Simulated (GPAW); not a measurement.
# Optical spectrum of CsSnBr3, level by level, part 2 of 2

Aim: to see which settings the spectrum of CsSnBr3 depends on, and what each costs.

GPAW 26.7.0; DFT, PBE, plane-wave PAW (GPAW data sets), scalar-relativistic, RPA, optical limit.

So far, electronic dielectric constant ε∞, mean over x, y and z (by symmetry where fewer were run): step 3 (dielectric function, RPA) 11.9.

### Step 7. Long-range kernel, α = 0.35 with scissors of 1.5 eV

A model kernel that shifts strength to the edge, as excitons do.

This step: DFT, PBE, plane-wave PAW (GPAW data sets), scalar-relativistic, linear-response TDDFT with the long-range kernel, α = 0.35, optical limit (GPAW 26.7.0).

df.py reads:

```python
from gpaw.response.df import DielectricFunction

df = DielectricFunction('full.gpw', frequencies={'type': 'nonlinear', 'domega0': 0.03, 'omega2': 8},
                        ecut=50,
                        eta=0.1,
                        nbands=46,
                        eshift=1.5,
                        txt='df.txt')
for direction in ['x']:
    df.get_dielectric_function(xc='LR0.35', direction=direction, filename=f'df_{direction}.csv')
```

The run is started by

```bash
$ OMP_NUM_THREADS=1 python df.py
```

Numbers of over 12 decimals in the logs are rounded to 6 here.

The program printed:

```text
Using integrator: PointIntegrator
NonLinearFrequencyDescriptor(from 0.000 to 34.796 eV, 415 points)
Nonperiodic BCs:  [False False False]
Using integrator: PointIntegrator
NonLinearFrequencyDescriptor(from 0.000 to 34.796 eV, 415 points)
Nonperiodic BCs:  [False False False]

Calculating chi0 body with:
    Ground state adapter containing:
    Number of spins: 1
    Number of kpoints: 216
    Number of irreducible kpoints: 20
    Number of completely occupied states: 22
    Number of partially occupied states: 22

    Linear response parametrization:
    q_c: [0.0, 0.0, 0.0]
[...]
Calculating chi0 optical extensions with:
    Ground state adapter containing:
    Number of spins: 1
    Number of kpoints: 216
    Number of irreducible kpoints: 20
    Number of completely occupied states: 22
    Number of partially occupied states: 22

    Linear response parametrization:
    Number of frequency points: 415
    Planewave cutoff: 50.0
    Number of bands: 46
    Number of planewaves: 171
    Broadening (eta): 0.1
Integrating chi0 head and wings.

Symmetries of q_c:
    Direct symmetries (Uq -> q): 48
    Indirect symmetries (TUq -> q): 0
In total 48 allowed symmetries.

20 groups of equivalent kpoints. 90.740741% reduction.

Integral kind: spectral function wings
```

Elapsed: 16 s, on 1 thread of Arm Neoverse V2, shared host; peak memory 0.85 GiB.

This step gave:

```
electronic dielectric constant ε∞, mean over x, y and z (by symmetry where fewer were run) : 7.080
main peak of Im epsilon, first axis                                                        : 1.946 eV
```

The Im ε has structure finer than the step of the table below, so its rows give means over 0.25 eV, whole bins alone (the curve runs from 0 to 8.52 eV). Peaks (eV: height): base run 0.492: 11.7, 1.245: 8.58, 1.840: 9.48, 2.432: 8.57, 3.261: 5.14, 4.700: 3.41; long-range kernel, α = 0.35 with scissors of 1.5 eV 1.949: 17.0, 2.701: 11.2, 3.302: 11.7, 3.893: 9.34, 4.746: 5.20.

The runs together. Table of Im ε by photon energy; means over each step:

```tsv
photon energy (eV)	base run	long-range kernel, α = 0.35 with scissors of 1.5 eV
0.25	2.14	0.0379
0.50	8.53	0.0819
0.75	2.25	0.142
1.00	2.28	0.240
1.25	6.50	0.436
1.50	2.56	1.00
1.75	6.57	4.70
2.00	6.05	11.7
2.25	3.93	2.70
2.50	7.23	3.57
2.75	3.29	8.28
3.00	3.79	3.31
3.25	4.58	8.95
3.50	2.65	6.09
3.75	2.44	4.91
4.00	2.85	7.36
4.25	3.18	3.17
4.50	3.27	4.13
4.75	3.15	4.58
5.00	2.13	2.58
5.25	1.60	2.58
5.50	1.65	2.98
5.75	1.82	3.29
6.00	1.88	3.31
6.25	2.21	3.07
6.50	1.78	2.04
6.75	1.52	1.60
7.00	1.93	1.69
7.25	2.63	1.87
7.50	2.35	1.96
7.75	2.03	2.24
8.00	1.94	1.80
8.25	1.94	1.58
```

ε∞ goes from 11.9 to 7.08, at about the same cost with the bands' step included (this step alone took 16 s, against 15 s). Kernel and scissors change together here, so their effects are mixed.

### Step 8. Scissors of 2 eV

A scissors shift moves all empty bands up rigidly, as a cheap stand-in for the quasiparticle correction.

This step: DFT, PBE, plane-wave PAW (GPAW data sets), scalar-relativistic, RPA, optical limit (GPAW 26.7.0).

df.py reads:

```python
from gpaw.response.df import DielectricFunction

df = DielectricFunction('full.gpw', frequencies={'type': 'nonlinear', 'domega0': 0.03, 'omega2': 8},
                        ecut=50,
                        eta=0.1,
                        nbands=46,
                        eshift=2,
                        txt='df.txt')
for direction in ['x']:
    df.get_dielectric_function(xc='RPA', direction=direction, filename=f'df_{direction}.csv')
```

The run is started by

```bash
$ OMP_NUM_THREADS=1 python df.py
```

The program printed:

```text
Using integrator: PointIntegrator
NonLinearFrequencyDescriptor(from 0.000 to 34.796 eV, 415 points)
Nonperiodic BCs:  [False False False]
Using integrator: PointIntegrator
NonLinearFrequencyDescriptor(from 0.000 to 34.796 eV, 415 points)
Nonperiodic BCs:  [False False False]

Calculating chi0 body with:
    Ground state adapter containing:
    Number of spins: 1
    Number of kpoints: 216
    Number of irreducible kpoints: 20
    Number of completely occupied states: 22
    Number of partially occupied states: 22

    Linear response parametrization:
    q_c: [0.0, 0.0, 0.0]
[...]
Calculating chi0 optical extensions with:
    Ground state adapter containing:
    Number of spins: 1
    Number of kpoints: 216
    Number of irreducible kpoints: 20
    Number of completely occupied states: 22
    Number of partially occupied states: 22

    Linear response parametrization:
    Number of frequency points: 415
    Planewave cutoff: 50.0
    Number of bands: 46
    Number of planewaves: 171
    Broadening (eta): 0.1
Integrating chi0 head and wings.

Symmetries of q_c:
    Direct symmetries (Uq -> q): 48
    Indirect symmetries (TUq -> q): 0
In total 48 allowed symmetries.

20 groups of equivalent kpoints. 90.740741% reduction.

Integral kind: spectral function wings
```

It took 16 s on 1 thread; peak memory 0.85 GiB.

Read-outs, printed or worked out from the files:

- electronic dielectric constant ε∞, mean over x, y and z (by symmetry where fewer were run): 5.571
- main peak of Im epsilon, first axis: 2.487 eV

The Im ε has structure finer than the step of the table below, so its rows give means over 0.25 eV, whole bins alone (the curve runs from 0 to 8.52 eV). Peaks (eV: height): base run 0.492: 11.7, 1.245: 8.58, 1.840: 9.48, 2.432: 8.57, 3.261: 5.14, 4.700: 3.41; scissors of 2 eV 2.470: 11.5, 3.220: 8.67, 3.850: 9.63, 4.425: 8.68, 5.270: 5.15, 6.710: 3.43.

The runs together. The Im ε by photon energy; means over each step:

```tsv
photon energy (eV)	base run	scissors of 2 eV
0.25	2.14	0.0158
0.50	8.53	0.0329
0.75	2.25	0.0534
1.00	2.28	0.0801
1.25	6.50	0.118
1.50	2.56	0.181
1.75	6.57	0.305
2.00	6.05	0.641
2.25	3.93	2.51
2.50	7.23	8.73
2.75	3.29	2.42
3.00	3.79	2.42
3.25	4.58	6.63
3.50	2.65	2.69
3.75	2.44	6.66
4.00	2.85	6.19
4.25	3.18	4.03
4.50	3.27	7.36
4.75	3.15	3.41
5.00	2.13	3.88
5.25	1.60	4.66
5.50	1.65	2.74
5.75	1.82	2.49
6.00	1.88	2.91
6.25	2.21	3.22
6.50	1.78	3.32
6.75	1.52	3.19
7.00	1.93	2.15
7.25	2.63	1.62
7.50	2.35	1.67
7.75	2.03	1.84
8.00	1.94	1.91
8.25	1.94	2.23
```

ε∞ goes from 11.9 to 5.57, at about the same cost with the bands' step included (this step alone took 16 s, against 15 s).

### Step 9. Cost and result

Missteps, static runs and runs along another axis are left out of this table.

Times include the step that made the bands; memory is that of the last step alone.

Times are for 1 thread of Arm Neoverse V2, shared host. Results by setting:

```tsv
no.	run	electronic dielectric constant ε∞, mean over x, y and z (by symmetry where fewer were run)	time	memory (GiB)
1	dielectric function, RPA	11.86	91 s	0.85
2	broadening, 0.3 eV	10.58	91 s	0.85
3	local-field cutoff, 15 eV	12.59	86 s	0.3
4	long-range kernel, α = 0.35 with scissors of 1.5 eV	7.080	91 s	0.85
5	scissors of 2 eV	5.571	91 s	0.85
```

### Step 10. What came out

```
electronic dielectric constant ε∞, mean over x, y and z (by symmetry where fewer were run) (RPA) : 11.9
```

**Reading.** ε∞, missteps apart, moves most in “scissors of 2 eV” (-53 %), “long-range kernel, α = 0.35 with scissors of 1.5 eV” (-40 %) and “broadening, 0.3 eV” (-11 %). On the mesh the gap is 0.48 eV and the least direct gap 0.48 eV. Across the runs of step 9 the electronic dielectric constant ε∞, mean over x, y and z (by symmetry where fewer were run) runs from 5.57 (scissors of 2 eV) to 12.6 (local-field cutoff, 15 eV). In the base spectrum excitons and phonon-assisted transitions are missing; PBE gaps are as a rule too small, which pulls the onset down and ε∞ up. Long-range and bootstrap kernels model the attraction of electron and hole only roughly. Spin-orbit coupling is left out although heavy atoms are present. The curves end at 9 eV, about where the summed bands run out. In the base run the sum runs over mesh points 0.18 Å⁻¹ apart with no interpolation, so peaks are partly noise of the mesh; over so small a direct gap single mesh points weigh heavily, so ε∞, n and their changes from run to run can be far off.

[Machine, clock and banner lines and Python warnings are left out of the logs.]

[Logs are printed without paths, hosts, clocks, repeated set-up lines and the standing remarks that a program may print on its own settings, such as how far it seeks lower states.]

[Hosts, paths, dates, database ids (printed as entryN), source tags and the programs' standing remarks are cut or masked in the printed files.]
